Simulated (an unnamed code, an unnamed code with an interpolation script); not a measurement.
# CsPbCl3 (Pm-3m): what limits a Wannier interpolation of GW

How do the Wannier model and the GW settings move the interpolated bands of CsPbCl3 (Pm-3m)?

Program: the unnamed code. Level of theory: maximally localised Wannier functions, PBE, plane waves, PAW; PAW set soft_1. Results are calculated unless marked as measured.

## 1. The structure

It takes space group Pm-3m (No. 221, cubic). Conventional cell: a = 5.605 Å, b = 5.605 Å, c = 5.605 Å, α = 90.00°, β = 90.00°, γ = 90.00°. Nearest to Cs lie 12 Cl at 3.96 Å. Nearest to Pb lie 6 Cl at 2.80 Å. Nearest to Cl lie 2 Pb at 2.80 Å and 4 Cs at 3.96 Å. Farther neighbours and most contacts between anions are not listed.

The cell and positions come from the Crystallography Open Database and are kept as given unless a step says otherwise. Spin-orbit coupling is left out unless a step names it.

## 2. Wannier model on 8×8×8

Localised functions give a small Hamiltonian that interpolates between mesh points at no cost.

Input file input.yaml:

```yaml
crystal:
  lattice:
    - [5.605, 0.0, 0.0]
    - [0.0, 5.605, 0.0]
    - [0.0, 0.0, 5.605]
  atoms:
    - { symbol: Cs, position: [0.0, 0.0, 0.0] }
    - { symbol: Pb, position: [0.5, 0.5, 0.5] }
    - { symbol: Cl, position: [0.5, 0.5, 0.0] }
    - { symbol: Cl, position: [0.0, 0.5, 0.5] }
    - { symbol: Cl, position: [0.5, 0.0, 0.5] }
kpoints:
  mp_grid: { grid: [4, 4, 4] }
hamiltonian:
  xc: pbe
  pseudopotentials: { kind: paw, paw: { folder: soft_1 } }
scf:
  occupations: { method: fixed }
  n_extra_bands: 93
output:
  wannier:
    kmesh: [8, 8, 8]
    projections:
      - { species: Cl, l: p, shell: 3 }
      - { species: Cs, l: s, shell: 6 }
      - { species: Pb, l: p, shell: 6 }
    minimise: true
    write_hr: true
    seedname: w
    conv_tol: 1.0e-06
    max_iter: 20000
    stability_check: false
    disentanglement:
      window: [-0.67, 13.0]
      frozen_window: [-0.67, 8.39]
      conv_tol: 1.0e-08
```

Started as:

```bash
> dft run input.yaml --threads 2 --pin off --max-ram 92160MiB --backend cuda --events-out ev --progress --plain --runs-dir out --devices 1 --max-vram 13GiB
```

Numbers of over 12 decimals in the logs are rounded to 6 here.

Output:

```text
scf.n_extra_bands = 93 over 22 filled bands (N_el = 44.0): the run solves 115 bands
GPUs: using 1 of 1 available (devices: 1).
Engine: dft, x86_64-unknown-linux-gnu
Pseudopotentials: kind: paw
Pseudopotential: Cs, paw, valence charge 9, recommended cutoff 420 eV (normal), soft_1/Cs.paw
Pseudopotential: Pb, paw, valence charge 14, recommended cutoff 420 eV (normal), soft_1/Pb.paw
Pseudopotential: Cl, paw, valence charge 7, recommended cutoff 420 eV (normal), soft_1/Cl.paw
Functional definition: PBE
  parameter kappa = 0.804
  parameter beta = 0.066725
  exchange = pbe_x(kappa = kappa, mu = beta*pi^2/3)
  correlation = pbe_c(beta = beta)
device memory: the entry about to start is reckoned to put 3.2 GiB on a device that reports 54.7 GiB free (of which the cap on the GPU budget leaves the run 13.0 GiB)
GPU FFT provider: cuFFT
GPU libraries: cuBLAS 13.8.2, cuFFT 12.4.0, cuSOLVER 12.3.4
Crystal: 5 atoms, lattice volume = 176.087 Å³
Basis set: ecut = 420 eV, 3407 PW (Γ)
Bands: 115, of which v1, the nominal top of the filled ones, is band 22 counted from 1 (21 counted from 0)
Symmetry: 48 space group operations
Space group: Pm-3m (ITA 221), of the structure as read, at distance tolerance 5.6e-5 Å
k-points: 10 of 64
Non-local potential: Cs, projectors of the file, l = 0: 3, l = 1: 2, l = 2: 2, l = 3: 2
Non-local potential: Pb, projectors of the file, l = 0: 2, l = 1: 2, l = 2: 2, l = 3: 1
Non-local potential: Cl, projectors of the file, l = 0: 2, l = 1: 2, l = 2: 1
PAW form: soft (Blöchl's): semilocal exchange-correlation on the pseudo side does not see the compensation charge
PAW one-centre angular grid: Cs, 194 points (default); XC on 64 Gauss nodes
PAW one-centre angular grid: Pb, 590 points (default); XC on 64 Gauss nodes
PAW one-centre angular grid: Cl, 110 points (default); XC on 64 Gauss nodes
Initial density: superposition of atomic densities (chi_scale 0.1, normalization cell, long waves kept (reshape's long-wave potential 0.01 eV rms))
Initial wavefunctions: pseudopotential atomic-orbital guess
GPU buffer pool allocated for 64000 grid points (all kernels)
GPU transforms: local potential and band sums: pruned to the plane-wave sphere, on 40×40×40
Functional: x = pbe(κ = 0.804, μ = 0.219515), c = pbe(β = 0.066725)
SCF iter   1: F=—  HF=-20826.791937 eV  |F-HF|=—  |Δ(HF+E_count)|=         —  Δρ=2.24e-2  dr2=1.92e0  ethr=3.10e-3  ⟨swp⟩=4.0  Hψ=4004  notcnv=0  defer=895
preconditioner: auto → Resta (q_TF=auto, 2.165 Å⁻¹)  ε∞=1.4  [insulator: Δε(μ)=1.631 eV  Ē_g=27.489 eV  n_scr=26 (ndim 8)  ℏωp=18.1 eV  f_vac=0.014  ε∞_Penn≈1.4]
SCF iter   2: F=—  HF=-20825.949857 eV  |F-HF|=—  |Δ(HF+E_count)|=   8.42e-1  Δρ=8.76e-3  dr2=3.39e-1  ethr=3.10e-3  ⟨swp⟩=2.0  Hψ=1355  notcnv=0  defer=903
SCF iter   3: F=—  HF=-20825.815443 eV  |F-HF|=—  |Δ(HF+E_count)|=   1.34e-1  Δρ=2.47e-3  dr2=1.01e-2  ethr=7.70e-4  ⟨swp⟩=2.0  Hψ=555  notcnv=0  defer=903
SCF iter   4: F=—  HF=-20825.817867 eV  |F-HF|=—  |Δ(HF+E_count)|=   2.42e-3  Δρ=8.22e-4  dr2=1.51e-3  ethr=2.29e-5  ⟨swp⟩=2.0  Hψ=1477  notcnv=0  defer=908
SCF iter   5: F=—  HF=-20825.818342 eV  |F-HF|=—  |Δ(HF+E_count)|=   4.76e-4  Δρ=1.56e-4  dr2=3.07e-5  ethr=3.44e-6  ⟨swp⟩=2.0  Hψ=484  notcnv=0  defer=908
SCF iter   6: F=—  HF=-20825.818371 eV  |F-HF|=—  |Δ(HF+E_count)|=   2.83e-5  Δρ=6.59e-5  dr2=8.49e-6  ethr=6.98e-8  ⟨swp⟩=2.0  Hψ=528  notcnv=0  defer=904
SCF iter   7: F=—  HF=-20825.818367 eV  |F-HF|=—  |Δ(HF+E_count)|=   3.82e-6  Δρ=1.87e-5  dr2=7.54e-7  ethr=1.93e-8  ⟨swp⟩=2.7  Hψ=501  notcnv=0  defer=903
SCF iter   8: F=-20825.818367 eV  HF=-20825.818367 eV  |F-HF|=1.48e-8  |Δ(HF+E_count)|=   5.32e-8  Δρ=2.78e-6  dr2=1.31e-8  ethr=2.27e-10  ⟨swp⟩=18.3  Hψ=12580  notcnv=0
SCF 1 converged in 8 iterations: F = -20825.818367 eV  dr2 = 1.31e-8
[...]
device memory: the entry about to start is reckoned to put 3.8 GiB (of the 3.9 GiB reckoned in all, the device holds 0.1 GiB already) on a device that reports 53.2 GiB free (of which the cap on the GPU budget leaves the run 12.9 GiB)
NSCF: frozen V_eff on 10 k-points
[...]
device memory: the entry about to start is reckoned to put 3.0 GiB on a device that reports 52.0 GiB free (of which the cap on the GPU budget leaves the run 13.0 GiB)
NSCF: frozen V_eff on 38 k-points
the Wannier pass solved 38 of the 512 points of its mesh, and has the states at the others by symmetry: states obtained by the crystal's operations at points that were solved too leave a residual of 3.64e-13 eV (read by the count's bands and the next), within 5.56e-6 eV
SCF converged after 8 iterations
Free energy (F): -20825.818367 eV
Harris-Foulkes:  -20825.818367 eV  (|F-HF|=1.48e-8)
Internal energy: -20825.818367 eV  (E = F + TS)
E sigma→0 (E₀):  -20825.818367 eV
Fermi energy:    4.151877 eV
--- Per-component energies (eV) ---
  E_band       = -232.313026
  E_kinetic    = 895.136358
  E_local      = -2607.421602  (includes V_loc(G=0)·N_el)
  E_nonlocal   = 421.693983
  E_hartree    = 982.834589
  E_xc         = -710.786859
  E_vxc        = -628.442839  (∫ρ·V_xc dr)
  E_paw        = -17427.075847  (= ΣΔE_a)
  E_vpaw       = -278.949222  (= ΣTr[D̂ρ^β])
  E_aug_tail   = 0.000314  (compensation charges beyond the density's cutoff)
  E_ewald      = -2380.199303
  E_smearing   = -0.000000  (= −TS)
  E_closure    = 0.000000  (closes the sum)
  Σ components = -20825.818367   (vs F -20825.818367, Δ=0.00e0)
--- Band table (eV; the first three rows and the last of 10) ---
  k-point 0: bands = [... 18 lower, 1.5093, 1.6168, 1.6168, 1.6168, 7.4952, 8.4308, 8.4308, 9.3400, ... 89 higher]
  k-point 1: bands = [... 18 lower, 1.4601, 1.5619, 1.5619, 1.7146, 8.0001, 8.7814, 8.8352, 8.9827, ... 89 higher]
  k-point 2: bands = [... 18 lower, 1.4113, 1.5063, 1.5063, 2.4608, 7.1793, 8.8333, 9.3405, 9.4821, ... 89 higher]
  k-point 9: bands = [... 18 lower, 1.9366, 1.9366, 1.9366, 4.1519, 6.0888, 6.0888, 6.0888, 9.2519, ... 89 higher]
Wannier search: line search 1 of at most 20000: gauge-dependent spread (as the search counts it) 0.8736514 Å², largest recent change 1.5e-1 Å² against conv_tol 1.0e-6 Å², 0 stops escaped
```

It took 21 s on 1 × NVIDIA H100 80GB HBM3 (shared by 6 runs) with 2 threads of AMD EPYC 7R13 (Zen 3), shared host; peak memory 1.7 GiB; 28 s of CPU time.

The column dr2 measures how far the density is from self-consistency, as an energy; F and HF (Harris–Foulkes) agree once it is small.

This step gave:

| Quantity | Value |
| --- | --- |
| gauge-invariant spread | 34.26 Å² |
| diagonal spread | 2.73e-19 Å² |
| off-diagonal spread | 0.7459 Å² |
| total spread | 35.01 Å² |
| least projectability | 0.4200 |
| localisation steps | 44 |
| disentanglement steps | 145 |
| r.m.s. interpolation error | 0.001877 eV |
| r.m.s. error near the gap | 0.003899 eV |

Near the gap the model misses directly solved bands by 3.9 meV r.m.s. and by 32 meV at most in the window tested. This tests the starting bands, not the corrections carried with them.

## 3. Wannier model on 4×4×4

Edit input.yaml of step 2 so:

```diff
@@ -21,3 +21,3 @@
   wannier:
-    kmesh: [8, 8, 8]
+    kmesh: [4, 4, 4]
     projections:
```

Output:

```text
[...]
GPUs: using 1 of 1 available (devices: 1).
[...]
GPU FFT provider: cuFFT
GPU libraries: cuBLAS 13.8.2, cuFFT 12.4.0, cuSOLVER 12.3.4
Crystal: 5 atoms, lattice volume = 176.087 Å³
Basis set: ecut = 420 eV, 3407 PW (Γ)
Bands: 115, of which v1, the nominal top of the filled ones, is band 22 counted from 1 (21 counted from 0)
Symmetry: 48 space group operations
[...]
k-points: 10 of 64
[...]
GPU buffer pool allocated for 64000 grid points (all kernels)
[...]
SCF iter   1: F=—  HF=-20826.791937 eV  |F-HF|=—  |Δ(HF+E_count)|=         —  Δρ=2.24e-2  dr2=1.92e0  ethr=3.10e-3  ⟨swp⟩=4.0  Hψ=4004  notcnv=0  defer=895
[...]
SCF iter   8: F=-20825.818367 eV  HF=-20825.818367 eV  |F-HF|=1.48e-8  |Δ(HF+E_count)|=   5.32e-8  Δρ=2.78e-6  dr2=1.31e-8  ethr=2.27e-10  ⟨swp⟩=18.3  Hψ=12580  notcnv=0
SCF 1 converged in 8 iterations: F = -20825.818367 eV  dr2 = 1.31e-8
[...]
NSCF: frozen V_eff on 10 k-points
[...]
SCF converged after 8 iterations
Free energy (F): -20825.818367 eV
[...]
Internal energy: -20825.818367 eV  (E = F + TS)
E sigma→0 (E₀):  -20825.818367 eV
Fermi energy:    4.151877 eV
[...]
--- Band table (eV; the first three rows and the last of 10) ---
  k-point 0: bands = [... 18 lower, 1.5093, 1.6168, 1.6168, 1.6168, 7.4952, 8.4308, 8.4308, 9.3400, ... 89 higher]
  k-point 1: bands = [... 18 lower, 1.4601, 1.5619, 1.5619, 1.7146, 8.0001, 8.7814, 8.8352, 8.9827, ... 89 higher]
  k-point 2: bands = [... 18 lower, 1.4113, 1.5063, 1.5063, 2.4608, 7.1793, 8.8333, 9.3405, 9.4821, ... 89 higher]
  k-point 9: bands = [... 18 lower, 1.9366, 1.9366, 1.9366, 4.1519, 6.0888, 6.0888, 6.0888, 9.2519, ... 89 higher]
[...]
```

It took 6.8 s on 1 × NVIDIA H100 80GB HBM3 (shared by 6 runs) with 2 threads; peak memory 1 GiB; 9 s of CPU time.

This step gave:

* gauge-invariant spread: 31.99 Å²
* diagonal spread: 5.88e-20 Å²
* off-diagonal spread: 0.8244 Å²
* total spread: 32.81 Å²
* least projectability: 0.4200
* localisation steps: 21
* disentanglement steps: 45
* r.m.s. interpolation error: 0.01184 eV
* r.m.s. error near the gap: 0.02263 eV

Near the gap the model misses directly solved bands by 22.6 meV r.m.s. and by 87 meV at most in the window tested. This tests the starting bands, not the corrections carried with them.

Frozen up to 4.24 eV; above it the model need not follow the bands. The electronic bands at the labelled points (eV, zero at the valence-band top; v1 is the highest filled band, c1 the lowest empty one):

| point | v4 | v3 | v2 | v1 | c1 | c2 | c3 | c4 |
| --- | --- | --- | --- | --- | --- | --- | --- | --- |
| Γ | -2.64 | -2.54 | -2.54 | -2.54 | 3.34 | 6.19 | 6.19 | 6.19 |
| halfway | -2.69 | -2.59 | -2.59 | -2.44 | 3.85 | 4.73 | 5.79 | 5.79 |
| X | -2.74 | -2.65 | -2.65 | -1.69 | 3.03 | 5.09 | 5.50 | 5.50 |
| halfway | -2.73 | -2.65 | -2.40 | -1.45 | 2.77 | 4.08 | 5.18 | 5.45 |
| M | -2.83 | -2.76 | -2.23 | -0.82 | 2.52 | 2.52 | 4.92 | 5.95 |
| halfway | -2.66 | -2.63 | -2.43 | -2.26 | 4.09 | 4.26 | 4.82 | 5.43 |
| Γ | -2.64 | -2.54 | -2.54 | -2.54 | 3.34 | 6.19 | 6.19 | 6.19 |
| halfway | -2.45 | -2.45 | -2.44 | -2.10 | 3.91 | 3.91 | 3.99 | 5.12 |
| R | -2.22 | -2.22 | -2.22 | 0.00 | 1.94 | 1.94 | 1.94 | 5.10 |
| halfway | -2.49 | -2.47 | -2.36 | -1.26 | 2.49 | 3.68 | 3.83 | 5.50 |
| X | -2.74 | -2.65 | -2.65 | -1.69 | 3.03 | 5.09 | 5.50 | 5.50 |
| jump to R | -2.22 | -2.22 | -2.22 | 0.00 | 1.94 | 1.94 | 1.94 | 5.10 |
| halfway | -2.44 | -2.44 | -2.22 | -0.62 | 2.23 | 2.23 | 3.50 | 5.55 |
| M | -2.83 | -2.76 | -2.23 | -0.82 | 2.52 | 2.52 | 4.92 | 5.95 |

The same for Kohn-Sham, solved directly:

| point | v4 | v3 | v2 | v1 | c1 | c2 | c3 | c4 |
| --- | --- | --- | --- | --- | --- | --- | --- | --- |
| Γ | -2.64 | -2.54 | -2.54 | -2.54 | 3.34 | 4.28 | 4.28 | 5.19 |
| X | -2.74 | -2.65 | -2.65 | -1.69 | 3.03 | 4.68 | 5.19 | 5.33 |
| M | -2.83 | -2.76 | -2.23 | -0.82 | 2.52 | 2.52 | 4.92 | 5.38 |
| Γ | -2.64 | -2.54 | -2.54 | -2.54 | 3.34 | 4.28 | 4.28 | 5.19 |
| R | -2.22 | -2.22 | -2.22 | 0.00 | 1.94 | 1.94 | 1.94 | 5.10 |
| X | -2.74 | -2.65 | -2.65 | -1.69 | 3.03 | 4.68 | 5.19 | 5.33 |
| R | -2.22 | -2.22 | -2.22 | 0.00 | 1.94 | 1.94 | 1.94 | 5.10 |
| M | -2.83 | -2.76 | -2.23 | -0.82 | 2.52 | 2.52 | 4.92 | 5.38 |

## 4. A faulty Wannier input

Edit input.yaml of step 3 so:

```diff
@@ -33,4 +33,4 @@
     disentanglement:
-      window: [-0.67, 13.0]
-      frozen_window: [-0.67, 8.39]
+      window: [-0.67, 6.09]
+      frozen_window: [-0.67, 5.89]
       conv_tol: 1.0e-08
```

Output:

```text
scf.n_extra_bands = 93 over 22 filled bands (N_el = 44.0): the run solves 115 bands
GPUs: using 1 of 1 available (devices: 1).
Engine: dft, x86_64-unknown-linux-gnu
Pseudopotentials: kind: paw
Pseudopotential: Cs, paw, valence charge 9, recommended cutoff 420 eV (normal), soft_1/Cs.paw
Pseudopotential: Pb, paw, valence charge 14, recommended cutoff 420 eV (normal), soft_1/Pb.paw
Pseudopotential: Cl, paw, valence charge 7, recommended cutoff 420 eV (normal), soft_1/Cl.paw
Functional definition: PBE
  parameter kappa = 0.804
  parameter beta = 0.066725
  exchange = pbe_x(kappa = kappa, mu = beta*pi^2/3)
  correlation = pbe_c(beta = beta)
device memory: the entry about to start is reckoned to put 3.2 GiB on a device that reports 47.9 GiB free (of which the cap on the GPU budget leaves the run 13.0 GiB)
GPU FFT provider: cuFFT
GPU libraries: cuBLAS 13.8.2, cuFFT 12.4.0, cuSOLVER 12.3.4
Crystal: 5 atoms, lattice volume = 176.087 Å³
Basis set: ecut = 420 eV, 3407 PW (Γ)
Bands: 115, of which v1, the nominal top of the filled ones, is band 22 counted from 1 (21 counted from 0)
Symmetry: 48 space group operations
Space group: Pm-3m (ITA 221), of the structure as read, at distance tolerance 5.6e-5 Å
k-points: 10 of 64
Non-local potential: Cs, projectors of the file, l = 0: 3, l = 1: 2, l = 2: 2, l = 3: 2
Non-local potential: Pb, projectors of the file, l = 0: 2, l = 1: 2, l = 2: 2, l = 3: 1
Non-local potential: Cl, projectors of the file, l = 0: 2, l = 1: 2, l = 2: 1
PAW form: soft (Blöchl's): semilocal exchange-correlation on the pseudo side does not see the compensation charge
[...]
NSCF: frozen V_eff on 10 k-points
[...]
device memory: the entry about to start is reckoned to put 2.8 GiB on a device that reports 51.1 GiB free (of which the cap on the GPU budget leaves the run 13.0 GiB)
NSCF: frozen V_eff on 13 k-points
the Wannier pass solved 13 of the 64 points of its mesh, and has the states at the others by symmetry: states obtained by the crystal's operations at points that were solved too leave a residual of 3.58e-13 eV (read by the count's bands and the next), within 4.17e-6 eV
SCF converged after 8 iterations
Free energy (F): -20825.818367 eV
Harris-Foulkes:  -20825.818367 eV  (|F-HF|=1.48e-8)
Internal energy: -20825.818367 eV  (E = F + TS)
E sigma→0 (E₀):  -20825.818367 eV
Fermi energy:    4.151877 eV
--- Per-component energies (eV) ---
  E_band       = -232.313026
  E_kinetic    = 895.136358
  E_local      = -2607.421602  (includes V_loc(G=0)·N_el)
  E_nonlocal   = 421.693983
  E_hartree    = 982.834589
  E_xc         = -710.786859
  E_vxc        = -628.442839  (∫ρ·V_xc dr)
  E_paw        = -17427.075847  (= ΣΔE_a)
  E_vpaw       = -278.949222  (= ΣTr[D̂ρ^β])
  E_aug_tail   = 0.000314  (compensation charges beyond the density's cutoff)
  E_ewald      = -2380.199303
  E_smearing   = -0.000000  (= −TS)
  E_closure    = 0.000000  (closes the sum)
  Σ components = -20825.818367   (vs F -20825.818367, Δ=0.00e0)
--- Band table (eV; the first three rows and the last of 10) ---
  k-point 0: bands = [... 18 lower, 1.5093, 1.6168, 1.6168, 1.6168, 7.4952, 8.4308, 8.4308, 9.3400, ... 89 higher]
  k-point 1: bands = [... 18 lower, 1.4601, 1.5619, 1.5619, 1.7146, 8.0001, 8.7814, 8.8352, 8.9827, ... 89 higher]
  k-point 2: bands = [... 18 lower, 1.4113, 1.5063, 1.5063, 2.4608, 7.1793, 8.8333, 9.3405, 9.4821, ... 89 higher]
  k-point 9: bands = [... 18 lower, 1.9366, 1.9366, 1.9366, 4.1519, 6.0888, 6.0888, 6.0888, 9.2519, ... 89 higher]
```

Elapsed: 8 s, on 1 × NVIDIA H100 80GB HBM3 (shared by 6 runs) with 2 threads; peak memory 1 GiB.

The self-consistent loop converged; the step after it was not made. The program's words: output.wannier: at mesh point 0 (counted from 0) output.wannier.disentanglement.window holds 9 states for 13 functions, beside 0 of inner shells that are left out. Raise the window's top, and output.wannier.disentanglement.top_band where it is typed. No Wannier file is written

The fault put into this input: an outer window with too few states.

## 5. G0W0: 4×4×4 mesh, 734 empty bands, screening to 150 eV, PAW set soft_1 files

Now the one-shot GW correction: screening in the RPA, then the self-energy of the levels asked for.

This step: G0W0 on PBE, plane waves, PAW; PAW set soft_1.

input.yaml, the sections that differ from step 4:

```yaml
scf:
  occupations: { method: fixed }
gw:
  n_empty_bands: 734
  ecut_chi: 150.0
  qp_bands: [v9, c3]
  screening: { model: contour_deformation }
# crystal, kpoints, hamiltonian: as in step 4
# output: removed
```

Output:

```text
GPUs: using 1 of 1 available (devices: 1).
[...]
GPU FFT provider: cuFFT
GPU libraries: cuBLAS 13.8.2, cuFFT 12.4.0, cuSOLVER 12.3.4
Crystal: 5 atoms, lattice volume = 176.087 Å³
Basis set: ecut = 420 eV, 3407 PW (Γ)
Bands: 27, of which v1, the nominal top of the filled ones, is band 22 counted from 1 (21 counted from 0)
Symmetry: 48 space group operations
[...]
k-points: 10 of 64
[...]
0    21      1.6168   -20.6387     3.0527   -16.2523  0.7378     0.2286     0.2830  root
[...]
9    22      4.1519   -20.3628     0.7728   -18.7103  0.7757     3.2586     3.2722  root
     9    23      6.0887    -7.9024    -3.3724   -11.6821  0.8046     6.4986     6.4959  root
     9    24      6.0887    -7.9024    -3.3724   -11.6821  0.8046     6.4986     6.4959  root
     9    25      6.0887    -7.9024    -3.3724   -11.6821  0.8046     6.4986     6.4959  root
[key lines of the parts left out:]
SCF converged after 7 iterations
Free energy (F): -20825.818367 eV
Fermi energy:    4.151850 eV
```

The job ended after 44 s (1 × NVIDIA H100 80GB HBM3 (shared by 6 runs) with 2 threads; peak memory 2 GiB).

The G0W0 gap on the mesh is 3.224 eV.

(Continued in part 2 of 2.)

[Paths, hosts, dates, memory and timing lines, banners, echoed tables and standing remarks are left out of the program output.]

[Logs are printed without paths, hosts, clocks, repeated set-up lines and the standing remarks that a program may print on its own settings, such as how far it seeks lower states.]

[Runs of the session that timed out or met a known fault of the program may be left out.]

[Hosts, paths, dates, database ids (printed as entryN), source tags and the programs' standing remarks are cut or masked in the printed files.]
